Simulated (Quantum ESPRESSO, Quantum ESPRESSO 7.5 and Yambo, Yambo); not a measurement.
**A GW chain in Yambo: CuCl (Nantokite)**

Wanted: ground state, empty states, screening and self-energy for CuCl (Nantokite).

Method: PBE and many-body steps on it, plane waves, in Quantum ESPRESSO 7.5 and Yambo 5.3.0.

The database entry behind the starting cell differs from later determinations by our own check (0.1 to 0.3 % short, probably kX units), so it need not match the best structure at ambient conditions.

In doubt: a PseudoDojo file used here is known to give poor structures and forces, which bears on pressures, cells, forces and phonons.

### 1. Set-up

Symmetry: F-43m, No. 216, cubic system. Conventional cell: a = 5.406 Å, b = 5.406 Å, c = 5.406 Å, α = 90.00°, β = 90.00°, γ = 90.00°. Cu has 4 Cl at 2.34 Å nearest. Nearest to Cl lie 4 Cu at 2.34 Å. Farther neighbours and most contacts between anions are not listed.

The cell and positions come from the Crystallography Open Database and are kept as given unless a step says otherwise.

### 2. Ground state

This step: Quantum ESPRESSO 7.5; DFT, PBE, plane waves, norm-conserving pseudopotentials.

The ground-state density comes first.

The input, pw.in:

```
&control
  calculation = 'scf'
  prefix = 'x'
  outdir = 'o'
  pseudo_dir = 'pseudo'
/
&system
  ibrav = 0
  nat = 2
  ntyp = 2
  ecutwfc = 84.0
  nbnd = 18
  force_symmorphic = .true.
/
&electrons
  conv_thr = 1e-10
  electron_maxstep = 80
  mixing_beta = 0.5
/
ATOMIC_SPECIES
  Cu 63.546 Cu.upf
  Cl 35.45 Cl.upf
CELL_PARAMETERS angstrom
  -0.0000000000 2.7028500000 2.7028500000
  2.7028500000 -0.0000000000 2.7028500000
  2.7028500000 2.7028500000 -0.0000000000
ATOMIC_POSITIONS crystal
  Cu 0.0000000000 0.0000000000 0.0000000000
  Cl 0.2500000000 0.2500000000 0.2500000000
K_POINTS automatic
  6 6 6 0 0 0
```

On the command line:

```console
$ OMP_NUM_THREADS=1 mpirun -n 4 pw.x -nk 4 -in pw.in > pw.out
```

The program printed:

```text
Program PWSCF v.7.5 starts

     This program is part of the open-source Quantum ESPRESSO suite
     for quantum simulation of materials; please cite
         "P. Giannozzi et al., J. Phys.:Condens. Matter 21 395502 (2009);
         "P. Giannozzi et al., J. Phys.:Condens. Matter 29 465901 (2017);
         "P. Giannozzi et al., J. Chem. Phys. 152 154105 (2020);
     in publications or presentations arising from this work. More details at
     Message from routine setup:
     using ibrav=0 with symmetry is DISCOURAGED, use correct ibrav instead

     G-vector sticks info

     bravais-lattice index     =            0
     lattice parameter (alat)  =       7.2233  a.u.
     unit-cell volume          =     266.4971 (a.u.)^3
     number of atoms/cell      =            2
     number of atomic types    =            2
     number of electrons       =        26.00
     number of Kohn-Sham states=           18
     kinetic-energy cutoff     =      84.0000  Ry
     charge density cutoff     =     336.0000  Ry
     scf convergence threshold =      1.0E-10
     mixing beta               =       0.5000
     number of iterations used =            8  plain     mixing
     Exchange-correlation= PBE
                           (   1   4   3   4   0   0   0)

     celldm(1)=   7.223303  celldm(2)=   0.000000  celldm(3)=   0.000000
     celldm(4)=   0.000000  celldm(5)=   0.000000  celldm(6)=   0.000000

     crystal axes: (cart. coord. in units of alat)
               a(1) = (  -0.000000   0.707107   0.707107 )
               a(2) = (   0.707107  -0.000000   0.707107 )
               a(3) = (   0.707107   0.707107  -0.000000 )

     reciprocal axes: (cart. coord. in units 2 pi/alat)
               b(1) = ( -0.707107  0.707107  0.707107 )
               b(2) = (  0.707107 -0.707107  0.707107 )
               b(3) = (  0.707107  0.707107 -0.707107 )
     Pseudo is Norm-conserving + core correction, Zval = 19.0
     Generated using ONCVPSP code by D. R. Hamann
     Using radial grid of 1492 points,  6 beta functions with:
     Pseudo is Norm-conserving + core correction, Zval =  7.0
     Generated using ONCVPSP code by D. R. Hamann
     Using radial grid of 1028 points,  6 beta functions with:
     Cu               19.00    63.54600     Cu( 1.00)
     Cl                7.00    35.45000     Cl( 1.00)

     24 Sym. Ops. (no inversion) found

   Cartesian axes

     site n.     atom                  positions (alat units)
         1        Cu     tau(   1) = (   0.0000000   0.0000000   0.0000000  )
         2        Cl     tau(   2) = (   0.3535534   0.3535534   0.3535534  )

     number of k points=    16
                       cart. coord. in units 2pi/alat
        k(    1) = (   0.0000000   0.0000000   0.0000000), wk =   0.0092593
        k(    2) = (   0.1178511   0.1178511  -0.1178511), wk =   0.0740741
        k(    3) = (   0.2357023   0.2357023  -0.2357023), wk =   0.0740741
        k(    4) = (  -0.3535534  -0.3535534   0.3535534), wk =   0.0370370
        k(    5) = (   0.2357023   0.0000000  -0.0000000), wk =   0.0555556
        k(    6) = (   0.3535534   0.1178511  -0.1178511), wk =   0.2222222
        k(    7) = (  -0.2357023  -0.4714045   0.4714045), wk =   0.2222222
        k(    8) = (  -0.1178511  -0.3535534   0.3535534), wk =   0.2222222
        k(    9) = (   0.0000000  -0.2357023   0.2357023), wk =   0.1111111
        k(   10) = (   0.4714045   0.0000000  -0.0000000), wk =   0.0555556
     [... 4 further rows ...]
        k(   15) = (  -0.1178511  -0.3535534   0.5892557), wk =   0.2222222
        k(   16) = (  -0.7071068   0.2357023   0.0000000), wk =   0.1111111

     Dense  grid:    27725 G-vectors     FFT dimensions: (  45,  45,  45)

     Initial potential from superposition of free atoms

     starting charge      25.9997, renormalised to      26.0000
     Starting wfcs are   14 randomized atomic wfcs +    4 random wfcs

     per-process dynamical memory:    26.0 Mb

     Self-consistent Calculation

     iteration #  1     ecut=    84.00 Ry     beta= 0.50

     Threshold (ethr) on eigenvalues was too large:
     Diagonalizing with lowered threshold

     total energy              =    -412.04303022 Ry
     estimated scf accuracy    <       0.06510669 Ry

     iteration #  2     ecut=    84.00 Ry     beta= 0.50

     total energy              =    -412.06420816 Ry
     estimated scf accuracy    <       0.04481230 Ry

     iteration #  3     ecut=    84.00 Ry     beta= 0.50

     total energy              =    -412.07073423 Ry
     estimated scf accuracy    <       0.00107357 Ry

     iteration #  4     ecut=    84.00 Ry     beta= 0.50

     total energy              =    -412.07090822 Ry
     estimated scf accuracy    <       0.00026718 Ry

     iteration #  5     ecut=    84.00 Ry     beta= 0.50

     total energy              =    -412.07096997 Ry
     estimated scf accuracy    <       0.00005000 Ry

     iteration #  6     ecut=    84.00 Ry     beta= 0.50

     total energy              =    -412.07098227 Ry
     estimated scf accuracy    <       0.00001583 Ry

     iteration #  7     ecut=    84.00 Ry     beta= 0.50

     total energy              =    -412.07098743 Ry
     estimated scf accuracy    <       0.00000475 Ry

     iteration #  8     ecut=    84.00 Ry     beta= 0.50

     total energy              =    -412.07098796 Ry
     estimated scf accuracy    <       0.00000015 Ry

     iteration #  9     ecut=    84.00 Ry     beta= 0.50

     total energy              =    -412.07098803 Ry
     estimated scf accuracy    <       0.00000003 Ry

     iteration # 10     ecut=    84.00 Ry     beta= 0.50

     total energy              =    -412.07098803 Ry
     estimated scf accuracy    <          4.5E-09 Ry

     iteration # 11     ecut=    84.00 Ry     beta= 0.50

     total energy              =    -412.07098803 Ry
     estimated scf accuracy    <          6.7E-10 Ry

     iteration # 12     ecut=    84.00 Ry     beta= 0.50

     End of self-consistent calculation

          k = 0.0000 0.0000 0.0000 (  3479 PWs)   bands (ev):

  -103.4664 -60.9045 -60.9045 -60.9045  -9.4411   2.6623   2.6623   2.6623
     6.1266   6.1266   7.6222   7.6222   7.6222   8.1554  14.2633  14.2633
    14.2633  19.0394

          k = 0.1179 0.1179-0.1179 (  3482 PWs)   bands (ev):

  -103.4664 -60.9046 -60.9045 -60.9045  -9.3348   2.1625   2.6692   2.6692
     6.1146   6.1146   7.0930   7.4968   7.4968   9.1595  13.7750  14.5814
    14.5814  18.3956

          k = 0.2357 0.2357-0.2357 (  3464 PWs)   bands (ev):

  -103.4664 -60.9048 -60.9045 -60.9045  -9.1095   1.3303   2.6775   2.6775
     6.1435   6.1435   6.5098   7.2227   7.2227  10.2641  13.8221  14.7938
    14.7938  18.8541

          k =-0.3536-0.3536 0.3536 (  3444 PWs)   bands (ev):

     [... further k-points ...]

     highest occupied, lowest unoccupied level (ev):     7.6222    8.1554

!    total energy              =    -412.07098803 Ry
     estimated scf accuracy    <          1.5E-11 Ry

     The total energy is the sum of the following terms:
     one-electron contribution =    -321.44839033 Ry
     hartree contribution      =     170.02892438 Ry
     xc contribution           =     -55.75201323 Ry
     ewald contribution        =    -204.89950885 Ry

     convergence has been achieved in  12 iterations

     XML data file, charge density, pseudopotentials, collected wavefunctions

=------------------------------------------------------------------------------=
   JOB DONE.
=------------------------------------------------------------------------------=
```

Elapsed: 7.8 s, on 4 MPI ranks of Arm Neoverse V1, shared host; peak memory 0.25 GiB; 31 s of CPU time.

Numbers from this step:

```yaml
total_energy: -5606.5114 eV
gap: 0.5332 eV
k_of_the_valence_top: 0, 0, 0
k_of_the_conduction_bottom: 0, 0, 0
least_direct_gap: 0.5332 eV
```

The gap is direct, at Γ.

### 3. Bands along the symmetry lines

The cheap functional maps the bands first; the places of the edges decide which points the dearer methods must see.

The input, pw.in:

```
&control
  calculation = 'bands'
  prefix = 'x'
  outdir = 'o'
  pseudo_dir = 'pseudo'
/
&system
  ibrav = 0
  nat = 2
  ntyp = 2
  ecutwfc = 84.0
  nbnd = 19
  force_symmorphic = .true.
/
&electrons
  conv_thr = 1e-9
  electron_maxstep = 80
  diago_full_acc = .true.
  diago_thr_init = 5e-6
/
ATOMIC_SPECIES
  Cu 63.546 Cu.upf
  Cl 35.45 Cl.upf
CELL_PARAMETERS angstrom
  -0.0000000000 2.7028500000 2.7028500000
  2.7028500000 -0.0000000000 2.7028500000
  2.7028500000 2.7028500000 -0.0000000000
ATOMIC_POSITIONS crystal
  Cu 0.0000000000 0.0000000000 0.0000000000
  Cl 0.2500000000 0.2500000000 0.2500000000
K_POINTS crystal
  50
  0.00000000 0.00000000 0.00000000 1
  -0.06250000 -0.06250000 0.00000000 1
  -0.12500000 -0.12500000 0.00000000 1
  -0.18750000 -0.18750000 0.00000000 1
  -0.25000000 -0.25000000 0.00000000 1
  -0.31250000 -0.31250000 0.00000000 1
  -0.37500000 -0.37500000 0.00000000 1
  -0.43750000 -0.43750000 0.00000000 1
  -0.50000000 -0.50000000 0.00000000 1
  -0.48437500 -0.48437500 0.03125000 1
  -0.46875000 -0.46875000 0.06250000 1
  -0.45312500 -0.45312500 0.09375000 1
  -0.43750000 -0.43750000 0.12500000 1
  -0.42187500 -0.42187500 0.15625000 1
  -0.40625000 -0.40625000 0.18750000 1
  -0.39062500 -0.39062500 0.21875000 1
  -0.37500000 -0.37500000 0.25000000 1
  -0.37500000 0.00000000 0.37500000 1
  -0.32812500 0.00000000 0.32812500 1
  -0.28125000 0.00000000 0.28125000 1
  -0.23437500 0.00000000 0.23437500 1
  -0.18750000 0.00000000 0.18750000 1
  -0.14062500 0.00000000 0.14062500 1
  -0.09375000 0.00000000 0.09375000 1
  -0.04687500 0.00000000 0.04687500 1
  0.00000000 0.00000000 0.00000000 1
  0.00000000 0.00000000 0.06250000 1
  0.00000000 0.00000000 0.12500000 1
  0.00000000 0.00000000 0.18750000 1
  0.00000000 0.00000000 0.25000000 1
  0.00000000 0.00000000 0.31250000 1
  0.00000000 0.00000000 0.37500000 1
  0.00000000 0.00000000 0.43750000 1
  -0.00000000 -0.00000000 0.50000000 1
  -0.06250000 -0.03125000 0.46875000 1
  -0.12500000 -0.06250000 0.43750000 1
  -0.18750000 -0.09375000 0.40625000 1
  -0.25000000 -0.12500000 0.37500000 1
  -0.31250000 -0.15625000 0.34375000 1
  -0.37500000 -0.18750000 0.31250000 1
  -0.43750000 -0.21875000 0.28125000 1
  -0.50000000 -0.25000000 0.25000000 1
  -0.50000000 -0.28125000 0.21875000 1
  -0.50000000 -0.31250000 0.18750000 1
  -0.50000000 -0.34375000 0.15625000 1
  -0.50000000 -0.37500000 0.12500000 1
  -0.50000000 -0.40625000 0.09375000 1
  -0.50000000 -0.43750000 0.06250000 1
  -0.50000000 -0.46875000 0.03125000 1
  -0.50000000 -0.50000000 0.00000000 1
```

The program printed:

```text
[banner, memory and clock lines left out]
Program PWSCF v.7.5 starts

     Atomic positions and unit cell read from directory:
     o/x.save/

     Message from routine setup:
     using ibrav=0 with symmetry is DISCOURAGED, use correct ibrav instead

     G-vector sticks info

     bravais-lattice index     =            0
     lattice parameter (alat)  =       7.2233  a.u.
     unit-cell volume          =     266.4971 (a.u.)^3
     number of atoms/cell      =            2
     number of atomic types    =            2
     number of electrons       =        26.00
     number of Kohn-Sham states=           19
     kinetic-energy cutoff     =      84.0000  Ry
     charge density cutoff     =     336.0000  Ry
     Exchange-correlation= PBE
                           (   1   4   3   4   0   0   0)

     celldm(1)=   7.223303  celldm(2)=   0.000000  celldm(3)=   0.000000
     celldm(4)=   0.000000  celldm(5)=   0.000000  celldm(6)=   0.000000

     crystal axes: (cart. coord. in units of alat)
               a(1) = (  -0.000000   0.707107   0.707107 )
               a(2) = (   0.707107  -0.000000   0.707107 )
               a(3) = (   0.707107   0.707107  -0.000000 )

     reciprocal axes: (cart. coord. in units 2 pi/alat)
               b(1) = ( -0.707107  0.707107  0.707107 )
               b(2) = (  0.707107 -0.707107  0.707107 )
               b(3) = (  0.707107  0.707107 -0.707107 )
     Pseudo is Norm-conserving + core correction, Zval = 19.0
     Generated using ONCVPSP code by D. R. Hamann
     Using radial grid of 1492 points,  6 beta functions with:
     Pseudo is Norm-conserving + core correction, Zval =  7.0
     Generated using ONCVPSP code by D. R. Hamann
     Using radial grid of 1028 points,  6 beta functions with:
     Cu               19.00    63.54600     Cu( 1.00)
     Cl                7.00    35.45000     Cl( 1.00)

     24 Sym. Ops. (no inversion) found

   Cartesian axes

     site n.     atom                  positions (alat units)
         1        Cu     tau(   1) = (   0.0000000   0.0000000   0.0000000  )
         2        Cl     tau(   2) = (   0.3535534   0.3535534   0.3535534  )

     number of k points=    50
                       cart. coord. in units 2pi/alat
        k(    1) = (   0.0000000   0.0000000   0.0000000), wk =   0.0400000
        k(    2) = (   0.0000000   0.0000000  -0.0883883), wk =   0.0400000
        k(    3) = (   0.0000000   0.0000000  -0.1767767), wk =   0.0400000
[...]
[... 38 further rows ...]
        k(   49) = (   0.0441942  -0.0000000  -0.7071068), wk =   0.0400000
        k(   50) = (   0.0000000   0.0000000  -0.7071068), wk =   0.0400000

     Dense  grid:    27725 G-vectors     FFT dimensions: (  45,  45,  45)

     The potential is recalculated from file :
     o/x.save/charge-density

     Starting wfcs are   14 randomized atomic wfcs +    5 random wfcs

     Band Structure Calculation

     End of band structure calculation

          k = 0.0000 0.0000 0.0000 (  3479 PWs)   bands (ev):

  -103.4665 -60.9046 -60.9046 -60.9046  -9.4411   2.6623   2.6623   2.6623
     6.1266   6.1266   7.6222   7.6222   7.6222   8.1554  14.2633  14.2633
    14.2633  19.0394  19.0395

          k = 0.0000 0.0000-0.0884 (  3483 PWs)   bands (ev):

  -103.4665 -60.9046 -60.9046 -60.9046  -9.4199   2.5682   2.6568   2.6568
[...]
14.3672  18.5788  19.0708

          k = 0.0000 0.0000-0.1768 (  3475 PWs)   bands (ev):

[...]
14.6695  17.6173  19.1633

          k =-0.0000 0.0000-0.2652 (  3487 PWs)   bands (ev):

[...]
k = 0.0000 0.0000-0.3536 (  3479 PWs)   bands (ev):

[...]
k = 0.0000-0.0000-0.4419 (  3467 PWs)   bands (ev):

[...]
k =-0.0000 0.0000-0.5303 (  3451 PWs)   bands (ev):

[...]
k = 0.0000-0.0000-0.6187 (  3443 PWs)   bands (ev):

[...]
k = 0.5303-0.0000-0.5303 (  3444 PWs)   bands (ev):

[...]
k = 0.0000 0.0000 0.0000 (  3479 PWs)   bands (ev):

[...]
k = 0.1326 0.0000-0.7071 (  3448 PWs)   bands (ev):

[...]
k = 0.0884-0.0000-0.7071 (  3452 PWs)   bands (ev):

[...]
k = 0.0442-0.0000-0.7071 (  3458 PWs)   bands (ev):

[...]
18.3747  18.5952  20.2421

          k = 0.0000 0.0000-0.7071 (  3490 PWs)   bands (ev):

  -103.4665 -60.9051 -60.9048 -60.9048  -8.8450   1.0101   2.5332   2.5332
     5.9991   6.2344   6.3166   6.5166   6.5166  11.0414  12.0577  16.3816
    18.5827  18.5827  20.1345

     XML data file, pseudopotentials, collected wavefunctions
```

Elapsed: 6.1 s, on 4 MPI ranks; peak memory 0.22 GiB.

This step gave:

| Quantity | Value |
| --- | --- |
| gap | 0.5333 eV |
| k of the valence top | 0, 0, 0 |
| k of the conduction bottom | 0, 0, 0 |
| least direct gap | 0.5333 eV |

The gap is 0.533 eV, as in the run before at this level.

The electronic bands at the labelled points (eV, zero at the top of the highest filled band):

| point | band 10 | band 11 | band 12 | band 13 | band 14 | band 15 | band 16 | band 17 |
| --- | --- | --- | --- | --- | --- | --- | --- | --- |
| Γ | -1.50 | 0.00 | 0.00 | 0.00 | 0.53 | 6.64 | 6.64 | 6.64 |
| halfway | -1.40 | -0.64 | -0.60 | -0.60 | 2.81 | 4.95 | 8.15 | 8.15 |
| X | -1.39 | -1.31 | -1.11 | -1.11 | 3.42 | 4.44 | 8.76 | 10.96 |
| halfway | -1.42 | -1.35 | -1.04 | -1.04 | 3.70 | 4.63 | 8.52 | 10.18 |
| U | -1.42 | -1.34 | -1.03 | -0.88 | 4.19 | 5.09 | 8.04 | 9.13 |
| jump to K | -1.42 | -1.34 | -1.03 | -0.88 | 4.19 | 5.09 | 8.04 | 9.13 |
| halfway | -1.44 | -0.92 | -0.73 | -0.26 | 2.99 | 5.91 | 6.68 | 7.45 |
| Γ | -1.50 | 0.00 | 0.00 | 0.00 | 0.53 | 6.64 | 6.64 | 6.64 |
| halfway | -1.50 | -0.84 | -0.26 | -0.26 | 2.19 | 6.00 | 7.14 | 7.14 |
| L | -1.42 | -1.37 | -0.57 | -0.57 | 2.88 | 6.80 | 7.08 | 7.08 |
| halfway | -1.47 | -1.32 | -0.90 | -0.69 | 4.13 | 5.57 | 6.98 | 8.22 |
| W | -1.59 | -1.32 | -1.12 | -0.79 | 5.03 | 5.20 | 7.39 | 7.77 |
| halfway | -1.52 | -1.32 | -1.11 | -0.91 | 4.04 | 4.77 | 8.30 | 9.07 |
| X | -1.39 | -1.31 | -1.11 | -1.11 | 3.42 | 4.44 | 8.76 | 10.96 |

[end of part 1 of 3]

[Paths, hosts, dates, memory and timing lines, banners, echoed tables and standing remarks are left out of the program output.]

[Logs are printed without paths, hosts, clocks, repeated set-up lines and the standing remarks that a program may print on its own settings, such as how far it seeks lower states.]

[Runs of the session that timed out or met a known fault of the program may be left out.]

[Hosts, paths, dates, database ids (printed as entryN), source tags and the programs' standing remarks are cut or masked in the printed files.]
